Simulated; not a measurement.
# I_F (−1) in a 54-atom cell of LiF (Fm-3m)

How does the lattice of LiF (Fm-3m) respond to I_F at charge −1, and which states lie at the filling edge? The model is a cell of 54 host atoms with 1 F taken out and 1 I put in.

Main program and level: unnamed code; plane-wave PAW DFT, PBEsol and HSE06; relaxation and single points of a defect supercell at fixed charge in a uniform background.

### 1. The starting structure

The cell holds 54 atoms: 27 Li, 26 F and 1 I. Its edges and angles: a = 8.499 Å, b = 8.499 Å, c = 8.499 Å, α = 60.0°, β = 60.0°, γ = 60.0°. It derives from LiF (space group Fm-3m). Nearest the centre at fractional (0.500, 0.500, 0.500): I28 at 0.00 Å, Li29 at 2.00 Å, Li35 at 2.00 Å, Li51 at 2.00 Å, Li47 at 2.00 Å, Li45 at 2.00 Å, Li33 at 2.00 Å, F12 at 2.83 Å. The cell carries charge −1.

As a file:

```xyz
54
Lattice="0.0000 6.0099 6.0099 6.0099 0.0000 6.0099 6.0099 6.0099 0.0000" Properties=species:S:1:pos:R:3 pbc="T T T"
Li    0.0000    0.0000    0.0000
F     2.0033    2.0033    2.0033
Li    2.0033    2.0033    0.0000
F     4.0066    4.0066    2.0033
Li    4.0066    4.0066    0.0000
F     6.0099    6.0099    2.0033
Li    2.0033    0.0000    2.0033
F     4.0066    2.0033    4.0066
Li    4.0066    2.0033    2.0033
F     6.0099    4.0066    4.0066
Li    6.0099    4.0066    2.0033
F     8.0132    6.0099    4.0066
Li    4.0066    0.0000    4.0066
F     6.0099    2.0033    6.0099
Li    6.0099    2.0033    4.0066
F     8.0132    4.0066    6.0099
Li    8.0132    4.0066    4.0066
F    10.0165    6.0099    6.0099
Li    0.0000    2.0033    2.0033
F     2.0033    4.0066    4.0066
Li    2.0033    4.0066    2.0033
F     4.0066    6.0099    4.0066
Li    4.0066    6.0099    2.0033
F     6.0099    8.0132    4.0066
Li    2.0033    2.0033    4.0066
F     4.0066    4.0066    6.0099
Li    4.0066    4.0066    4.0066
I     6.0099    6.0099    6.0099
Li    6.0099    6.0099    4.0066
F     8.0132    8.0132    6.0099
Li    4.0066    2.0033    6.0099
F     6.0099    4.0066    8.0132
Li    6.0099    4.0066    6.0099
F     8.0132    6.0099    8.0132
Li    8.0132    6.0099    6.0099
F    10.0165    8.0132    8.0132
Li    0.0000    4.0066    4.0066
F     2.0033    6.0099    6.0099
Li    2.0033    6.0099    4.0066
F     4.0066    8.0132    6.0099
Li    4.0066    8.0132    4.0066
F     6.0099   10.0165    6.0099
Li    2.0033    4.0066    6.0099
F     4.0066    6.0099    8.0132
Li    4.0066    6.0099    6.0099
F     6.0099    8.0132    8.0132
Li    6.0099    8.0132    6.0099
F     8.0132   10.0165    8.0132
Li    4.0066    4.0066    8.0132
F     6.0099    6.0099   10.0165
Li    6.0099    6.0099    8.0132
F     8.0132    8.0132   10.0165
Li    8.0132    8.0132    8.0132
F    10.0165   10.0165   10.0165
```

Screening for the image-charge correction: ε∞ = 2.09, ε0 = 9.46, from a response run on this crystal (DFPT, PBEsol) at that run's own cell.

The cell's shortest repeat is 8.5 Å.

The total moment is held at 1 μB.

### 2. Relaxation, PBEsol

Each atom starts 0.05 Å or so off its site in a random direction: a symmetric start keeps its symmetry, and would miss off-centre moves and Jahn–Teller distortions. Forces are taken at one point at (¼, ¼, ¼). The cell holds 1 electron more than the neutral one, with a uniform background that keeps it neutral on the whole. The electron count is odd, so at least one spin is unpaired; this run locks the moment at 1 μB.

The input, qm1_M1.relax/input.yaml:

```yaml
crystal:
  lattice:
    - [0.0, 2.00329385, 2.00329385]
    - [2.00329385, 0.0, 2.00329385]
    - [2.00329385, 2.00329385, 0.0]
  atoms:
    - { symbol: Li, position: [0.0, 0.0, 0.0] }
    - { symbol: F, position: [0.5, 0.5, 0.5] }
  supercell: [3, 3, 3]
  defects: [{ substitution: { at: 27, symbol: I } }]
total_charge: -1
basis:
  ecutwfc: 420
  xc_grid: 2
hamiltonian:
  xc: pbesol
  pseudopotentials: { kind: paw, paw: { folder: soft_1 }, xc_functional: pbe }
kpoints:
  mp_grid: { grid: [1, 1, 1], shift: [0.25, 0.25, 0.25] }
magnetization:
  spin_polarized: true
  initial_magnetization: 1
  spin_locking: { lock_magnetization: hard }
scf:
  occupations: { method: fixed }
  max_iter: 100
output:
  forces: true
  charged_corrections:
    epsilon: 2.09
    static_epsilon: 9.46
    defect_position: [0.5, 0.5, 0.5]
relax:
  f_tol: 0.02
  max_steps: 60
  random_displacement: { amplitude: 0.05, seed: 5047 }
checkpoint:
  write: "../qm1_M1.relax.run"
  compress: false
  write_wavefunctions: true
  write_every: 100000
```

Run with:

```sh
$ dft run input.yaml --threads 8 --pin off --max-ram 18841MiB --backend cpu --events-out ev --progress --plain --runs-dir out
```

Numbers of over 12 decimals in the logs are rounded to 6 here.

Log:

```text
[... repeated set-up lines and file paths are left out, and long positions are rounded to six places ...]
Engine: dft, aarch64-unknown-linux-gnu
Pseudopotentials: kind: paw
Pseudopotential: Li, paw, valence charge 3, recommended cutoff 420 eV (normal), soft_1/Li.paw
Pseudopotential: F, paw, valence charge 7, recommended cutoff 420 eV (normal), soft_1/F.paw
Pseudopotential: I, paw, valence charge 17, recommended cutoff 420 eV (normal), soft_1/I.paw
Functional definition: PBEsol
  exchange = pbesol_x
  correlation = pbesol_c
Crystal: 54 atoms, lattice volume = 434.138 Å³
Basis set: ecut = 420 eV, 8441 PW (Γ), exchange–correlation on 120×120×120 points (8 copies of the dense FFT grid, shifted against one another)
Bands: 195, of which v1, the nominal top of the filled ones, is band 141 counted from 1 (140 counted from 0)
Symmetry: 1 space group operations
k-points: 1
Non-local potential: Li, projectors of the file, l = 0: 3, l = 1: 2, l = 2: 1
Non-local potential: F, projectors of the file, l = 0: 2, l = 1: 2, l = 2: 1
Non-local potential: I, projectors of the file, l = 0: 2, l = 1: 2, l = 2: 2, l = 3: 1
PAW form: soft (Blöchl's): semilocal exchange-correlation on the pseudo side does not see the compensation charge
PAW frozen core: F, regenerated for the run's functional, and the local potential with it (the file was generated under x = pbe(κ = 0.804, μ = 0.219515), c = pbe(β = 0.066725))
PAW frozen core: I, regenerated for the run's functional, and the local potential with it (the file was generated under x = pbe(κ = 0.804, μ = 0.219515), c = pbe(β = 0.066725))
PAW one-centre angular grid: Li, 110 points (default); XC on 64 Gauss nodes
PAW one-centre angular grid: F, 110 points (default); XC on 64 Gauss nodes
PAW one-centre angular grid: I, 590 points (default); XC on 64 Gauss nodes
Initial density: superposition of atomic densities (chi_scale 0.1, normalization cell, long waves kept (reshape's long-wave potential 0.97 eV rms))
Starting moments: Σ|m| = 1 μB on 54 of 54 sites
Initial wavefunctions: pseudopotential atomic-orbital guess
Functional: x = pbesol(κ = 0.804, μ = 0.123457), c = pbesol(β = 0.046)
SCF iter   1: F=—  HF=-33803.331346 eV  |F-HF|=—  |Δ(HF+E_count)|=         —  Δρ=4.83e-2 (↑4.83e-2 ↓4.81e-2)  dr2=5.98e1  dr2_m=1.07e-1  M=1.000 μB ∫|m|=1.036 μB  β_m=0.30  ethr=3.10e-3  ⟨swp⟩=6.0  Hψ=1342  notcnv=0  defer=104
preconditioner: auto → Resta (q_TF=auto, 2.537 Å⁻¹)  ε∞=3.6  [insulator: Δε(μ)=0.116 eV  Ē_g=14.170 eV  n_scr=112 (ndim 8)  ℏωp=22.8 eV  f_vac=0.000  ε∞_Penn≈3.6]
spin=Collinear: Resta preconditioning applied to the charge; magnetization (m = ρ↑ − ρ↓) channel mixes plain (no charge-response kernel on spin).
SCF iter   2: F=—  HF=-33792.487900 eV  |F-HF|=—  |Δ(HF+E_count)|=    1.08e1  Δρ=2.65e-2 (↑2.60e-2 ↓2.65e-2)  dr2=2.38e1  dr2_m=4.37e-2  M=1.000 μB ∫|m|=1.032 μB  β_m=0.49  ethr=3.10e-3  ⟨swp⟩=4.5  Hψ=718  notcnv=0  defer=101
SCF iter   3: F=—  HF=-33786.693672 eV  |F-HF|=—  |Δ(HF+E_count)|=    5.79e0  Δρ=9.24e-3 (↑9.24e-3 ↓9.24e-3)  dr2=1.54e0  dr2_m=4.80e-2  M=1.000 μB ∫|m|=1.057 μB  β_m=0.55  ethr=3.10e-3  ⟨swp⟩=4.0  Hψ=865  notcnv=0  defer=102
SCF iter   4: F=—  HF=-33786.371928 eV  |F-HF|=—  |Δ(HF+E_count)|=   3.22e-1  Δρ=3.38e-3 (↑3.14e-3 ↓3.38e-3)  dr2=1.69e-1  dr2_m=6.91e-3  M=1.000 μB ∫|m|=1.040 μB  β_m=0.64  ethr=5.46e-4  ⟨swp⟩=2.5  Hψ=584  notcnv=0  defer=103
SCF iter   5: F=—  HF=-33786.370753 eV  |F-HF|=—  |Δ(HF+E_count)|=   1.18e-3  Δρ=1.27e-3 (↑1.18e-3 ↓1.27e-3)  dr2=1.79e-2  dr2_m=3.62e-4  M=1.000 μB ∫|m|=1.031 μB  β_m=0.67  ethr=6.02e-5  ⟨swp⟩=3.5  Hψ=637  notcnv=0  defer=105
SCF iter   6: F=—  HF=-33786.373348 eV  |F-HF|=—  |Δ(HF+E_count)|=   2.59e-3  Δρ=5.13e-4 (↑5.13e-4 ↓4.73e-4)  dr2=2.85e-3  dr2_m=5.87e-5  M=1.000 μB ∫|m|=1.031 μB  β_m=0.74  ethr=6.37e-6  ⟨swp⟩=2.5  Hψ=523  notcnv=0  defer=105
SCF iter   7: F=—  HF=-33786.374214 eV  |F-HF|=—  |Δ(HF+E_count)|=   8.66e-4  Δρ=6.55e-5 (↑6.33e-5 ↓6.55e-5)  dr2=7.25e-5  dr2_m=1.81e-6  M=1.000 μB ∫|m|=1.031 μB  β_m=0.87  ethr=1.01e-6  ⟨swp⟩=2.0  Hψ=471  notcnv=0  defer=105
SCF iter   8: F=—  HF=-33786.374252 eV  |F-HF|=—  |Δ(HF+E_count)|=   3.81e-5  Δρ=4.21e-5 (↑4.01e-5 ↓4.21e-5)  dr2=1.68e-5  dr2_m=1.09e-7  M=1.000 μB ∫|m|=1.031 μB  β_m=0.80  ethr=3.56e-9  ⟨swp⟩=4.0  Hψ=1125  notcnv=0
SCF iter   9: F=-33786.374248 eV  HF=-33786.374250 eV  |F-HF|=1.70e-6  |Δ(HF+E_count)|=   2.56e-6  Δρ=1.49e-5 (↑1.49e-5 ↓1.45e-5)  dr2=2.41e-6  dr2_m=1.79e-8  M=1.000 μB ∫|m|=1.031 μB  ethr=3.56e-9  ⟨swp⟩=3.0  Hψ=902  notcnv=0
SCF 1 converged in 9 iterations: F = -33786.374248 eV  dr2 = 2.41e-6
  greatest PAW one-centre occupation: 1.000 electrons in one spin orbital (limit 2), on the Li atom at site 44 (counted from 0), in its partial waves of l = 0
relax step   1: F+E_penalty+E_count = -33786.37424794 eV  Δ(F+E_penalty+E_count) = +0.000e0 eV  max|allowed force component| = 6.623e0 eV/Å  Δτ_max = 0.0000 Å  (9 SCF iters, dr2 threshold 1.00e-5 eV, accepted)
[... the SCF cycles and remarks between the steps are left out from here to the last step ...]
relax step   2: F+E_penalty+E_count = -33790.28191385 eV  Δ(F+E_penalty+E_count) = -3.908e0 eV  max|allowed force component| = 2.670e0 eV/Å  Δτ_max = 0.1884 Å  (6 SCF iters, dr2 threshold 1.00e-4 eV, accepted)
relax step   3: F+E_penalty+E_count = -33791.58254794 eV  Δ(F+E_penalty+E_count) = -1.301e0 eV  max|allowed force component| = 1.339e-1 eV/Å  Δτ_max = 0.1985 Å  (6 SCF iters, dr2 threshold 1.00e-4 eV, accepted)
relax step   4: F+E_penalty+E_count = -33791.62549005 eV  Δ(F+E_penalty+E_count) = -4.294e-2 eV  max|allowed force component| = 4.972e-2 eV/Å  Δτ_max = 0.1942 Å  (7 SCF iters, dr2 threshold 1.12e-6 eV, accepted)
relax step   5: F+E_penalty+E_count = -33791.62731689 eV  Δ(F+E_penalty+E_count) = -1.827e-3 eV  max|allowed force component| = 4.244e-2 eV/Å  Δτ_max = 0.0303 Å  (6 SCF iters, accepted)
SCF iter   1: F=—  HF=-33791.626112 eV  |F-HF|=—  |Δ(HF+E_count)|=         —  Δρ=9.44e-4 (↑8.69e-4 ↓9.44e-4)  dr2=5.01e-3  dr2_m=2.34e-5  M=1.000 μB ∫|m|=1.030 μB  β_m=0.30  ethr=1.81e-5  ⟨swp⟩=6.0  Hψ=740  notcnv=0  defer=105
SCF iter   2: F=—  HF=-33791.627282 eV  |F-HF|=—  |Δ(HF+E_count)|=   1.17e-3  Δρ=6.80e-4 (↑6.24e-4 ↓6.80e-4)  dr2=2.70e-3  dr2_m=1.25e-5  M=1.000 μB ∫|m|=1.030 μB  β_m=0.65  ethr=1.78e-6  ⟨swp⟩=1.0  Hψ=406  notcnv=0  defer=105
SCF iter   3: F=—  HF=-33791.628613 eV  |F-HF|=—  |Δ(HF+E_count)|=   1.33e-3  Δρ=5.94e-5 (↑5.94e-5 ↓5.91e-5)  dr2=4.07e-5  dr2_m=2.54e-7  M=1.000 μB ∫|m|=1.030 μB  β_m=0.61  ethr=9.62e-7  ⟨swp⟩=2.0  Hψ=580  notcnv=0  defer=105
SCF iter   4: F=—  HF=-33791.629155 eV  |F-HF|=—  |Δ(HF+E_count)|=   5.42e-4  Δρ=2.58e-5 (↑2.55e-5 ↓2.58e-5)  dr2=6.54e-6  dr2_m=6.32e-8  M=1.000 μB ∫|m|=1.030 μB  β_m=0.80  ethr=1.45e-8  ⟨swp⟩=2.0  Hψ=491  notcnv=0  defer=105
SCF iter   5: F=—  HF=-33791.629159 eV  |F-HF|=—  |Δ(HF+E_count)|=   3.50e-6  Δρ=5.26e-6 (↑4.91e-6 ↓5.26e-6)  dr2=3.63e-7  dr2_m=3.06e-9  M=1.000 μB ∫|m|=1.030 μB  β_m=0.88  ethr=2.33e-9  ⟨swp⟩=2.0  Hψ=575  notcnv=0  defer=105
SCF iter   6: F=-33791.629159 eV  HF=-33791.629159 eV  |F-HF|=1.25e-9  |Δ(HF+E_count)|=   2.03e-7  Δρ=1.35e-6 (↑1.35e-6 ↓1.34e-6)  dr2=2.12e-8  dr2_m=1.98e-10  M=1.000 μB ∫|m|=1.030 μB  ethr=3.56e-11  ⟨swp⟩=4.0  Hψ=966  notcnv=0
SCF 6 converged in 6 iterations: F = -33791.629159 eV  dr2 = 2.12e-8
relax step   6: F+E_penalty+E_count = -33791.62915906 eV  Δ(F+E_penalty+E_count) = -1.842e-3 eV  max|allowed force component| = 6.681e-3 eV/Å  Δτ_max = 0.0241 Å  (6 SCF iters, accepted)
NSCF: frozen V_eff on 1 k-points
the band table was solved once a step of the walk had ended and its energy, with any forces and stress, was formed, with the checks that follow a solve (1895 applications of the Hamiltonian). They found nothing against the state; [...]
SCF converged after 6 iterations
Stability checked in part: among states of this total moment the steps that led to this state did not find it unstable. No probe was made; neither looks for a lower state of another moment (fixed_total_moment; see scf.lower_state_search)
Magnetization: 1.0000 μB (141.0000 up, 140.0000 down)
Absolute magnetization: 1.0333 μB (∫|ρ↑−ρ↓|, with the PAW one-centre terms)
Spin contamination: 0.0005 ħ² per cell (⟨S²⟩ above its minimum at these occupations)
Per-site moments (μB) at R_I (Å): [(0.00511596, 0.794413), (0.0037248, 0.817080), (0.00589007, 0.786395), [... 51 left out ...]
Free energy (F): -33791.629159 eV
Harris-Foulkes:  -33791.629159 eV  (|F-HF|=1.25e-9)
Internal energy: -33791.629159 eV  (E = F + TS)
E sigma→0 (E₀):  -33791.629159 eV
Fermi energy:    11.126518 (↑ 11.126518, ↓ 4.374223) eV
--- Per-component energies (eV) ---
  E_band       = -3278.654462
  E_kinetic    = 5832.413742
  E_local      = -18387.904758  (includes V_loc(G=0)·N_el)
  E_nonlocal   = 1882.223334
  E_hartree    = 6553.835358
  E_xc         = -2366.890616
  E_vxc        = -3031.135060  (∫ρ·V_xc dr)
  E_paw        = -10478.618660  (= ΣΔE_a)
  E_vpaw       = -2681.948173  (= ΣTr[D̂ρ^β])
  E_aug_tail   = 0.023070  (compensation charges beyond the density's cutoff)
  E_ewald      = -16828.226273
  E_core_change = 1.515645  (= ΣΔE_core)
  E_smearing   = -0.000000  (= −TS)
  E_closure    = -0.000000  (closes the sum)
  E_deformation_potential = -16.635215  (in the stress; not in F)
  Σ components = -33791.629159   (vs F -33791.629159, Δ=0.00e0)
--- Forces (eV/Å), atoms counted from 1 ---
  atom   1  Li     0.00018269     0.00004198    -0.00024830
  atom   2  F     -0.00246071    -0.00050172    -0.00059878
  [... 7 atoms left out ...]
  atom  10  F     -0.00004024    -0.00638094     0.00583842
  [... 13 atoms left out ...]
  atom  24  F      0.00128037     0.00286983     0.00248908
  [... 3 atoms left out ...]
  atom  28  I      0.00068000     0.00002868     0.00007205
  atom  29  Li     0.00093619     0.00193087     0.00109844
  [... 2 atoms left out ...]
  atom  32  F     -0.00128127    -0.00295371    -0.00225773
  atom  33  Li    -0.00082231     0.00523865    -0.00130127
  [... 1 atom left out ...]
  atom  35  Li    -0.00434596    -0.00058483     0.00036256
  [... 9 atoms left out ...]
  atom  45  Li     0.00356982     0.00087559    -0.00092685
  [... 1 atom left out ...]
  atom  47  Li     0.00051049    -0.00557629     0.00100275
  [... 3 atoms left out ...]
  atom  51  Li    -0.00104115    -0.00156769    -0.00013046
  [... 3 atoms left out ...]
  max |Σ_I F_I| component: 3.92e-6 eV/Å
--- Charged-cell corrections in eV (Makov–Payne, q = -1.000 e, ε = 9.460) ---
  F (periodic)     = -33791.629159  (uncorrected; the corrections below are reported, never added to it)
  E_corr1          = +0.290309  (monopole, q²α_M/2εL)
  F Makov-Payne    = -33791.338850  (F + E_corr1; no measured alignment; for a localised charge, not one spread in a band: unchecked)
  no potential alignment in this run, which stands beside a crystal: run the host's input off dft write-host-input, and read the two finished runs by dft place-levels (neither reads a slab, a wire or a sheet, whose cell leaves a vacuum)
--- Band table (eV) ---
  k-point 0 ↑: bands = ["-38.5475", "-38.5462", "-38.5315", "-38.5241", [... 187 left out ...] "19.0764", "19.1235", "19.2872", "19.3954"]
  k-point 0 ↓: bands = ["-38.5339", "-38.5323", "-38.5167", "-38.5096", [... 187 left out ...] "19.2127", "19.2404", "19.3976", "19.4962"]
--- Relaxed structure (6 steps of the walk, 6 accepted, 0 SCFs on fresh bases) ---
  F+E_penalty+E_count = -33791.62915906 eV   max|allowed force component| = 6.681e-3 eV/Å
  atoms:
    - { symbol: Li, position: [9.005449131532825e-5, -0.000224, 0.000290] }
    - { symbol: F, position: [0.166471, 0.167509, 0.165622] }
    [... 7 atoms left out ...]
    - { symbol: F, position: [0.153542, 0.495162, 0.503676] }
    [... 13 atoms left out ...]
    - { symbol: F, position: [0.506372, 0.150971, 0.845835] }
    [... 3 atoms left out ...]
    - { symbol: I, position: [0.500080, 0.499629, 0.500248] }
    - { symbol: Li, position: [0.304708, 0.304318, 0.673428] }
    [... 2 atoms left out ...]
    - { symbol: F, position: [0.493878, 0.848605, 0.154769] }
    - { symbol: Li, position: [0.304949, 0.715666, 0.304429] }
    [... 1 atom left out ...]
    - { symbol: Li, position: [0.305090, 0.674924, 0.715950] }
    [... 9 atoms left out ...]
    - { symbol: Li, position: [0.695269, 0.325171, 0.283882] }
    [... 1 atom left out ...]
    - { symbol: Li, position: [0.695218, 0.284230, 0.696088] }
    [... 3 atoms left out ...]
    - { symbol: Li, position: [0.695162, 0.695358, 0.326895] }
    [... 3 atoms left out ...]
```

Elapsed: 28 s, on 8 threads of Arm Neoverse V1, shared host; peak memory 1.3 GiB.

Step by step:

| step | energy less that of the first step (eV) | largest force component (eV/Å) |
| --- | --- | --- |
| 1 | 0.0000 | 6.6228 |
| 2 | -3.9077 | 2.6699 |
| 3 | -5.2083 | 0.1339 |
| 4 | -5.2512 | 0.0497 |
| 5 | -5.2531 | 0.0424 |
| 6 | -5.2549 | 0.0067 |

The atoms that moved most (Å, from the sites as typed, ahead of the random displacement):

| atom | dx | dy | dz | length |
| --- | --- | --- | --- | --- |
| Li29 | -0.134 | -0.133 | -0.346 | 0.394 |
| Li51 | 0.133 | 0.131 | 0.344 | 0.392 |
| Li45 | -0.347 | -0.127 | 0.123 | 0.389 |
| Li33 | 0.120 | -0.346 | 0.124 | 0.387 |
| Li47 | -0.119 | 0.347 | -0.123 | 0.386 |
| Li35 | 0.345 | 0.125 | -0.120 | 0.386 |
| F24 | -0.020 | 0.112 | -0.055 | 0.126 |
| F32 | 0.020 | -0.110 | 0.056 | 0.125 |

The largest force component ends at 0.0067 eV/Å, within the tolerance of 0.02 eV/Å. The energy fell by 5.25 eV, counted from the randomly displaced start.

Neighbours of I28 at the end:

| atom | distance (Å) |
| --- | --- |
| Li29 | 2.356 |
| Li45 | 2.356 |
| Li47 | 2.356 |
| Li33 | 2.356 |
| Li35 | 2.356 |
| Li51 | 2.356 |
| F40 | 2.949 |
| F12 | 2.949 |
| F44 | 2.950 |
| F10 | 2.950 |
| F16 | 2.950 |
| F46 | 2.950 |
| F22 | 2.950 |
| F26 | 2.950 |
| F24 | 2.951 |
| F30 | 2.951 |

(Part 1 of 3 ends here.)

[Logs are printed without paths, hosts, clocks, repeated set-up lines and the standing remarks that a program may print on its own settings, such as how far it seeks lower states.]

[Hosts, paths, dates, database ids (printed as entryN), source tags and the programs' standing remarks are cut or masked in the printed files.]

[A defect's name tells the site on which it was built; relaxed atoms can leave that site.]

[For some hosts the program warned that the k-mesh of the response run may be too coarse for force constants and the static dielectric constant; such warnings are not shown here.]
